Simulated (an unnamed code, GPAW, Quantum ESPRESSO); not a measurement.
# The valence band of ZnS as photoemission sees it, part 6 of 7

Wanted: projected DOS of ZnS, weighted into photoemission and X-ray emission spectra, at several levels of theory.

unnamed code, Quantum ESPRESSO 7.5 and GPAW 26.7.0; DFT, PBEsol, plane-wave PAW, default files, scalar-relativistic (the session's first sound run).

So far. Step 3 (With LDA): At this level the gap is 1.87 eV on the path. Step 5 (The same cell in Quantum ESPRESSO): At this level the gap is 1.99 eV on the k-mesh of the self-consistent run, which can miss the band edges.

## Step 8: Quantum ESPRESSO: bands

Level of this step: DFT, PBEsol, plane waves, ultrasoft GBRV pseudopotentials, scalar-relativistic (Quantum ESPRESSO).

The bands are solved at chosen points on the fixed potential.

File bands.in:

```
&control
  calculation = 'bands'
  prefix = 'pes'
  outdir = './tmp'
  pseudo_dir = './pp'
  verbosity = 'high'
/
&system
  ibrav = 0
  nat = 8
  ntyp = 2
  ecutwfc = 40.0
  ecutrho = 200.0
  occupations = 'smearing'
  nbnd = 72
  smearing = 'fd'
  degauss = 0.00147
/
&electrons
  conv_thr = 4.8e-08
  mixing_beta = 0.5
  electron_maxstep = 120
  diago_full_acc = .true.
/
ATOMIC_SPECIES
Zn 65.3800 zn_pbesol_v1.uspp.F.UPF
S 32.0600 s_pbesol_v1.4.uspp.F.UPF
CELL_PARAMETERS angstrom
 3.822700000 0.000000000 0.000000000
 -1.911350000 3.310555311 0.000000000
 0.000000000 0.000000000 12.520000000
ATOMIC_POSITIONS crystal
Zn 0.666666667 0.333333333 0.750000000
Zn 0.333333333 0.666666667 0.250000000
Zn 0.000000000 0.000000000 0.500000000
Zn 0.000000000 0.000000000 0.000000000
S 0.666666667 0.333333333 0.937500000
S 0.333333333 0.666666667 0.437500000
S 0.000000000 0.000000000 0.687500000
S 0.000000000 0.000000000 0.187500000
K_POINTS crystal
93
 0.00000000 0.00000000 0.00000000 1
 0.05000000 0.00000000 0.00000000 1
 0.10000000 0.00000000 0.00000000 1
 0.15000000 0.00000000 0.00000000 1
 0.20000000 0.00000000 0.00000000 1
 0.25000000 0.00000000 0.00000000 1
 ! [... 85 more points ...]
 0.33333300 0.33333300 0.05000000 1
 0.33333300 0.33333300 0.00000000 1
```

Launch:

```sh
$ OMP_NUM_THREADS=1 mpirun -n 4 pw.x -nk 4 -in bands.in > bands.out
```

What it wrote:

```text
[banner, memory and clock lines left out]
Program PWSCF v.7.5 starts

          URL

     Atomic positions and unit cell read from directory:
     ./tmp/pes.save/

     Message from routine setup:
     using ibrav=0 with symmetry is DISCOURAGED, use correct ibrav instead

     G-vector sticks info

     bravais-lattice index     =            0
     lattice parameter (alat)  =       7.2239  a.u.
     unit-cell volume          =    1069.2321 (a.u.)^3
     number of atoms/cell      =            8
     number of atomic types    =            2
     number of electrons       =       104.00
     number of Kohn-Sham states=           72
     kinetic-energy cutoff     =      40.0000  Ry
     charge density cutoff     =     200.0000  Ry
     Exchange-correlation= SLA  PW   PSX  PSC
                           (   1   4  10   8   0   0   0)

     celldm(1)=   7.223856  celldm(2)=   0.000000  celldm(3)=   0.000000
     celldm(4)=   0.000000  celldm(5)=   0.000000  celldm(6)=   0.000000

     crystal axes: (cart. coord. in units of alat)
               a(1) = (   1.000000   0.000000   0.000000 )
               a(2) = (  -0.500000   0.866025   0.000000 )
               a(3) = (   0.000000   0.000000   3.275172 )

     reciprocal axes: (cart. coord. in units 2 pi/alat)
               b(1) = (  1.000000  0.577350 -0.000000 )
               b(2) = (  0.000000  1.154701  0.000000 )
               b(3) = (  0.000000 -0.000000  0.305327 )

     PseudoPot. # 1 for Zn read from file:
     ./pp/zn_pbesol_v1.uspp.F.UPF
     Pseudo is Ultrasoft, Zval = 20.0
     Generated by new atomic code, or converted to UPF format
     Using radial grid of  943 points,  6 beta functions with:
                l(1) =   0
                l(2) =   0
                l(3) =   1
                l(4) =   1
                l(5) =   2
                l(6) =   2
     Q(r) pseudized with  8 coefficients,  rinner =    1.100   1.100   1.100
                                                       1.100   1.100

     PseudoPot. # 2 for S  read from file:
     ./pp/s_pbesol_v1.4.uspp.F.UPF
     Pseudo is Ultrasoft + core correction, Zval =  6.0
     Generated by new atomic code, or converted to UPF format
     Using radial grid of  907 points,  6 beta functions with:
                l(1) =   0
                l(2) =   0
                l(3) =   1
                l(4) =   1
                l(5) =   2
                l(6) =   2
     Q(r) pseudized with  8 coefficients,  rinner =    1.300   1.300   1.300
                                                       1.300   1.300

     atomic species   valence    mass     pseudopotential
     Zn               20.00    65.38000     Zn( 1.00)
     S                 6.00    32.06000     S ( 1.00)

     12 Sym. Ops. (no inversion) found ( 6 have fractional translation)

                                    s                        frac. trans.

      isym =  1     identity

 cryst.   s( 1) = (     1          0          0      )
                  (     0          1          0      )
                  (     0          0          1      )

 cart.    s( 1) = (  1.0000000  0.0000000  0.0000000 )
                  (  0.0000000  1.0000000  0.0000000 )
                  (  0.0000000  0.0000000  1.0000000 )

      isym =  2     180 deg rotation - cart. axis [0,0,1]

 cryst.   s( 2) = (    -1          0          0      )    f =(  0.0000000 )
                  (     0         -1          0      )       (  0.0000000 )
                  (     0          0          1      )       (  0.5000000 )

 cart.    s( 2) = ( -1.0000000  0.0000000  0.0000000 )    f =(  0.0000000 )
                  (  0.0000000 -1.0000000  0.0000000 )       (  0.0000000 )
                  (  0.0000000  0.0000000  1.0000000 )       (  1.6375860 )

      isym =  3      60 deg rotation - cryst. axis [0,0,1]

 cryst.   s( 3) = (     1          1          0      )    f =( -0.0000000 )
                  (    -1          0          0      )       (  0.0000000 )
                  (     0          0          1      )       (  0.5000000 )

 cart.    s( 3) = (  0.5000000 -0.8660254  0.0000000 )    f =( -0.0000000 )
                  (  0.8660254  0.5000000  0.0000000 )       (  0.0000000 )
                  (  0.0000000  0.0000000  1.0000000 )       (  1.6375860 )

      isym =  4      60 deg rotation - cryst. axis [0,0,-1]

 cryst.   s( 4) = (     0         -1          0      )    f =( -0.0000000 )
                  (     1          1          0      )       (  0.0000000 )
                  (     0          0          1      )       (  0.5000000 )

 cart.    s( 4) = (  0.5000000  0.8660254  0.0000000 )    f =( -0.0000000 )
                  ( -0.8660254  0.5000000  0.0000000 )       (  0.0000000 )
                  (  0.0000000  0.0000000  1.0000000 )       (  1.6375860 )

      isym =  5     120 deg rotation - cryst. axis [0,0,1]

 cryst.   s( 5) = (     0          1          0      )
                  (    -1         -1          0      )
                  (     0          0          1      )

 cart.    s( 5) = ( -0.5000000 -0.8660254  0.0000000 )
                  (  0.8660254 -0.5000000  0.0000000 )
                  (  0.0000000  0.0000000  1.0000000 )

      isym =  6     120 deg rotation - cryst. axis [0,0,-1]

 cryst.   s( 6) = (    -1         -1          0      )
                  (     1          0          0      )
                  (     0          0          1      )

 cart.    s( 6) = ( -0.5000000  0.8660254  0.0000000 )
                  ( -0.8660254 -0.5000000  0.0000000 )
                  (  0.0000000  0.0000000  1.0000000 )

      isym =  7     inv. 180 deg rotation - cart. axis [0,1,0]

 cryst.   s( 7) = (     1          0          0      )    f =( -0.0000000 )
                  (    -1         -1          0      )       (  0.0000000 )
                  (     0          0          1      )       (  0.5000000 )

 cart.    s( 7) = (  1.0000000  0.0000000  0.0000000 )    f =( -0.0000000 )
                  (  0.0000000 -1.0000000  0.0000000 )       (  0.0000000 )
                  (  0.0000000  0.0000000  1.0000000 )       (  1.6375860 )

      isym =  8     inv. 180 deg rotation - cart. axis [1,0,0]

 cryst.   s( 8) = (    -1          0          0      )
                  (     1          1          0      )
                  (     0          0          1      )

 cart.    s( 8) = ( -1.0000000  0.0000000  0.0000000 )
                  (  0.0000000  1.0000000  0.0000000 )
                  (  0.0000000  0.0000000  1.0000000 )

      isym =  9     inv. 180 deg rotation - cryst. axis [1,-1,0]

 cryst.   s( 9) = (     0          1          0      )    f =( -0.0000000 )
                  (     1          0          0      )       (  0.0000000 )
[...]
Smooth grid:    36653 G-vectors     FFT dimensions: (  30,  30,  96)

     The potential is recalculated from file :
     ./tmp/pes.save/charge-density

     Starting wfcs are   68 randomized atomic wfcs +    4 random wfcs

     Band Structure Calculation
     Davidson diagonalization with overlap

     Computing kpt #:     1  of    24 on this pool

     Computing kpt #:     2  of    24 on this pool

     Computing kpt #:     3  of    24 on this pool

     Computing kpt #:     4  of    24 on this pool

     Computing kpt #:     5  of    24 on this pool

     Computing kpt #:     6  of    24 on this pool

     Computing kpt #:     7  of    24 on this pool

     Computing kpt #:     8  of    24 on this pool

     Computing kpt #:     9  of    24 on this pool

     Computing kpt #:    10  of    24 on this pool

     Computing kpt #:    11  of    24 on this pool

     Computing kpt #:    12  of    24 on this pool

     Computing kpt #:    13  of    24 on this pool

     Computing kpt #:    14  of    24 on this pool

     Computing kpt #:    15  of    24 on this pool

     Computing kpt #:    16  of    24 on this pool

     Computing kpt #:    17  of    24 on this pool

     Computing kpt #:    18  of    24 on this pool

     Computing kpt #:    19  of    24 on this pool

     Computing kpt #:    20  of    24 on this pool

     Computing kpt #:    21  of    24 on this pool

     Computing kpt #:    22  of    24 on this pool

     Computing kpt #:    23  of    24 on this pool

     Computing kpt #:    24  of    24 on this pool

     ethr =  4.62E-11,  avg # of iterations = 37.6

     End of band structure calculation

          k = 0.0000 0.0000 0.0000 (  4613 PWs)   bands (ev):

  -117.9734-117.9734-117.9654-117.9654 -72.3037 -72.3037 -72.3037 -72.3037
   -72.3029 -72.3029 -72.2959 -72.2959 -72.2954 -72.2954 -72.2954 -72.2954
    -6.5352  -6.1134  -6.1015  -5.5951   0.2489   0.2527   0.2527   0.2750
     0.2883   0.2909   0.2909   0.3144   0.3144   0.3496   0.3496   0.7215
     0.7215   0.7287   0.7287   0.7587   0.7587   0.7746   0.7746   0.9330
     1.2651   3.7196   3.7351   5.7270   5.7270   6.1299   6.1299   6.1483
     6.1483   6.5671   6.6079   6.6079   8.5934   9.6741   9.8691  10.1076
    12.8353  12.8353  12.9501  13.1442  13.1442  13.2552  13.3810  13.6220
    13.6220  13.7819  13.7819  15.4902  16.9784  16.9784  17.3358  17.3358

          k = 0.0500 0.0289 0.0000 (  4577 PWs)   bands (ev):

  -117.9734-117.9734-117.9654-117.9654 -72.3037 -72.3037 -72.3037 -72.3037
   -72.3029 -72.3029 -72.2959 -72.2959 -72.2954 -72.2954 -72.2954 -72.2954
    -6.5179  -6.0990  -6.0871  -5.5852   0.2499   0.2536   0.2563   0.2719
     0.2761   0.2952   0.3056   0.3186   0.3199   0.3507   0.3546   0.7173
     0.7187   0.7307   0.7313   0.7566   0.7583   0.7631   0.7757   0.9438
     1.2906   3.7163   3.7318   5.5779   5.6838   6.0043   6.0271   6.0975
     6.1144   6.4129   6.5458   6.5866   8.7785   9.8178  10.0037  10.2413
    12.7498  12.8838  12.8959  12.9835  13.0678  13.2179  13.4507  13.6679
    13.7034  13.8190  13.8786  15.4407  16.6958  16.7869  17.4110  17.5089

          k = 0.1000 0.0577 0.0000 (  4571 PWs)   bands (ev):

  -117.9734-117.9734-117.9654-117.9654 -72.3038 -72.3037 -72.3037 -72.3037
[...]
k = 0.1500 0.0866 0.0000 (  4571 PWs)   bands (ev):

  -117.9734-117.9734-117.9654-117.9654 -72.3038 -72.3038 -72.3037 -72.3037
[...]
k = 0.2000 0.1155 0.0000 (  4559 PWs)   bands (ev):

  -117.9734-117.9734-117.9654-117.9654 -72.3038 -72.3038 -72.3038 -72.3037
[...]
k = 0.2500 0.1443 0.0000 (  4553 PWs)   bands (ev):

  -117.9734-117.9734-117.9654-117.9654 -72.3038 -72.3038 -72.3038 -72.3038
[...]
k = 0.3000 0.1732 0.0000 (  4568 PWs)   bands (ev):

  -117.9734-117.9734-117.9654-117.9654 -72.3038 -72.3038 -72.3038 -72.3038
[...]
k = 0.3500 0.2021 0.0000 (  4566 PWs)   bands (ev):

  -117.9734-117.9734-117.9654-117.9654 -72.3038 -72.3038 -72.3038 -72.3038
[...]
k = 0.4000 0.2309 0.0000 (  4560 PWs)   bands (ev):

  -117.9734-117.9734-117.9654-117.9654 -72.3038 -72.3038 -72.3038 -72.3038
[...]
k = 0.4500 0.2598 0.0000 (  4568 PWs)   bands (ev):

  -117.9734-117.9734-117.9654-117.9654 -72.3038 -72.3038 -72.3038 -72.3038
[...]
k = 0.5000 0.2887 0.0000 (  4584 PWs)   bands (ev):

  -117.9734-117.9734-117.9654-117.9654 -72.3038 -72.3038 -72.3038 -72.3038
[...]
k = 0.4833 0.3175 0.0000 (  4572 PWs)   bands (ev):

  -117.9734-117.9734-117.9654-117.9654 -72.3038 -72.3038 -72.3038 -72.3038
[...]
k = 0.4667 0.3464 0.0000 (  4570 PWs)   bands (ev):

  -117.9734-117.9734-117.9654-117.9654 -72.3038 -72.3038 -72.3038 -72.3038
[...]
k = 0.4500 0.3753 0.0000 (  4564 PWs)   bands (ev):

  -117.9734-117.9734-117.9654-117.9654 -72.3038 -72.3038 -72.3038 -72.3038
[...]
k = 0.4333 0.4041 0.0000 (  4572 PWs)   bands (ev):

  -117.9734-117.9734-117.9654-117.9654 -72.3038 -72.3038 -72.3038 -72.3038
[...]
k = 0.4167 0.4330 0.0000 (  4590 PWs)   bands (ev):

  -117.9734-117.9734-117.9654-117.9654 -72.3038 -72.3038 -72.3038 -72.3038
[...]
k = 0.0000 0.0000 0.0611 (  4596 PWs)   bands (ev):

  -117.9734-117.9734-117.9654-117.9654 -72.3037 -72.3037 -72.3037 -72.3037
[...]
k = 0.0000 0.0000 0.0763 (  4590 PWs)   bands (ev):

  -117.9734-117.9734-117.9654-117.9654 -72.3037 -72.3037 -72.3037 -72.3037
[...]
k = 0.0000 0.0000 0.0916 (  4590 PWs)   bands (ev):

  -117.9734-117.9734-117.9654-117.9654 -72.3037 -72.3037 -72.3037 -72.3037
[...]
k = 0.0000 0.0000 0.1069 (  4578 PWs)   bands (ev):

  -117.9734-117.9734-117.9654-117.9654 -72.3037 -72.3037 -72.3037 -72.3037
[...]
k = 0.0000 0.0000 0.1221 (  4584 PWs)   bands (ev):

  -117.9734-117.9734-117.9654-117.9654 -72.3037 -72.3037 -72.3037 -72.3037
[...]
k = 0.0000 0.0000 0.1374 (  4590 PWs)   bands (ev):

  -117.9734-117.9734-117.9654-117.9654 -72.3037 -72.3037 -72.3037 -72.3037
[...]
k = 0.0000 0.0000 0.1527 (  4596 PWs)   bands (ev):

  -117.9734-117.9734-117.9654-117.9654 -72.3037 -72.3037 -72.3037 -72.3037
[...]
-6.4168  -6.4168  -5.7563  -5.7563   0.2453   0.2453   0.2668   0.2668
     0.2668   0.2668   0.3368   0.3368   0.3368   0.3368   0.4916   0.4916
     0.7252   0.7252   0.7252   0.7252   0.7667   0.7667   0.7667   0.7667
     2.2090   2.2090   5.4354   5.4354   5.8432   5.8432   5.8432   5.8432
     6.4629   6.4629   6.4629   6.4629   9.4695   9.4695   9.7965   9.7965
    12.7565  12.7565  12.9988  12.9988  12.9988  12.9988  13.6697  13.6697
    13.6697  13.6697  14.7308  14.7308  17.3749  17.3749  17.3749  17.3749

          k = 0.0500 0.0289 0.1527 (  4600 PWs)   bands (ev):

  -117.9734-117.9734-117.9654-117.9654 -72.3037 -72.3037 -72.3037 -72.3037
   -72.3029 -72.3029 -72.2959 -72.2959 -72.2954 -72.2954 -72.2954 -72.2954
[... further rows ...]
```

Numbers from this step:

| Quantity | Value |
| --- | --- |
| gap on the path | 1.986 eV |
| least direct gap on the path | 1.986 eV |
| valence top on path | 2.00e-4 eV |

The electronic bands at the labelled points (eV, zero at the valence-band maximum; v1 is the highest filled band, c1 the lowest empty one):

| point | v4 | v3 | v2 | v1 | c1 | c2 | c3 | c4 |
| --- | --- | --- | --- | --- | --- | --- | --- | --- |
| Γ | -0.46 | -0.04 | 0.00 | 0.00 | 1.99 | 3.07 | 3.26 | 3.50 |
| halfway | -1.09 | -1.08 | -0.56 | -0.45 | 3.55 | 4.02 | 4.21 | 4.70 |
| M | -1.61 | -1.59 | -1.12 | -0.88 | 3.17 | 3.22 | 3.64 | 4.22 |
| halfway | -1.86 | -1.67 | -1.41 | -1.32 | 3.78 | 3.96 | 4.76 | 5.25 |
| K | -2.32 | -1.77 | -1.77 | -1.34 | 4.39 | 4.80 | 4.80 | 5.11 |
| halfway | -1.59 | -1.36 | -0.97 | -0.64 | 4.20 | 4.52 | 4.66 | 5.02 |
| Γ | -0.46 | -0.04 | 0.00 | 0.00 | 1.99 | 3.07 | 3.26 | 3.50 |
| halfway | -0.30 | -0.30 | -0.04 | -0.04 | 2.30 | 3.10 | 3.19 | 3.38 |
| A | -0.14 | -0.14 | -0.14 | -0.14 | 2.86 | 2.86 | 3.19 | 3.19 |
| halfway | -0.86 | -0.86 | -0.65 | -0.65 | 3.72 | 3.72 | 4.30 | 4.30 |
| L | -1.52 | -1.52 | -1.11 | -1.11 | 3.56 | 3.56 | 3.89 | 3.89 |
| halfway | -1.99 | -1.99 | -1.33 | -1.33 | 4.31 | 4.31 | 4.53 | 4.53 |
| H | -1.82 | -1.82 | -1.62 | -1.62 | 4.24 | 4.24 | 5.10 | 5.10 |
| halfway | -1.26 | -1.26 | -0.77 | -0.77 | 4.11 | 4.11 | 5.08 | 5.08 |
| A | -0.14 | -0.14 | -0.14 | -0.14 | 2.86 | 2.86 | 3.19 | 3.19 |
| jump to L | -1.52 | -1.52 | -1.11 | -1.11 | 3.56 | 3.56 | 3.89 | 3.89 |
| halfway | -1.63 | -1.35 | -1.25 | -0.94 | 3.35 | 3.37 | 3.70 | 4.09 |
| M | -1.61 | -1.59 | -1.12 | -0.88 | 3.17 | 3.22 | 3.64 | 4.22 |
| jump to H | -1.82 | -1.82 | -1.62 | -1.62 | 4.24 | 4.24 | 5.10 | 5.10 |
| halfway | -2.17 | -1.69 | -1.69 | -1.48 | 4.43 | 4.43 | 4.60 | 5.61 |
| K | -2.32 | -1.77 | -1.77 | -1.34 | 4.39 | 4.80 | 4.80 | 5.11 |

On this path the gap is direct, 1.99 eV, with the valence top at Γ and the conduction bottom at Γ.

(Continued in part 7 of 7.)

[Logs are printed without paths, hosts, clocks, repeated set-up lines and the standing remarks that a program may print on its own settings, such as how far it seeks lower states.]

[Hosts, paths, dates, database ids (printed as entryN), source tags and the programs' standing remarks are cut or masked in the printed files.]

[Maps of the electrostatic potential energy from the unnamed code leave out the sawtooth potential of an applied field or a dipole correction, so their vacuum need not be flat; work functions include it.]

[Peak lists hold at most the 14 tallest peaks of each spectrum; further lines can be left out.]
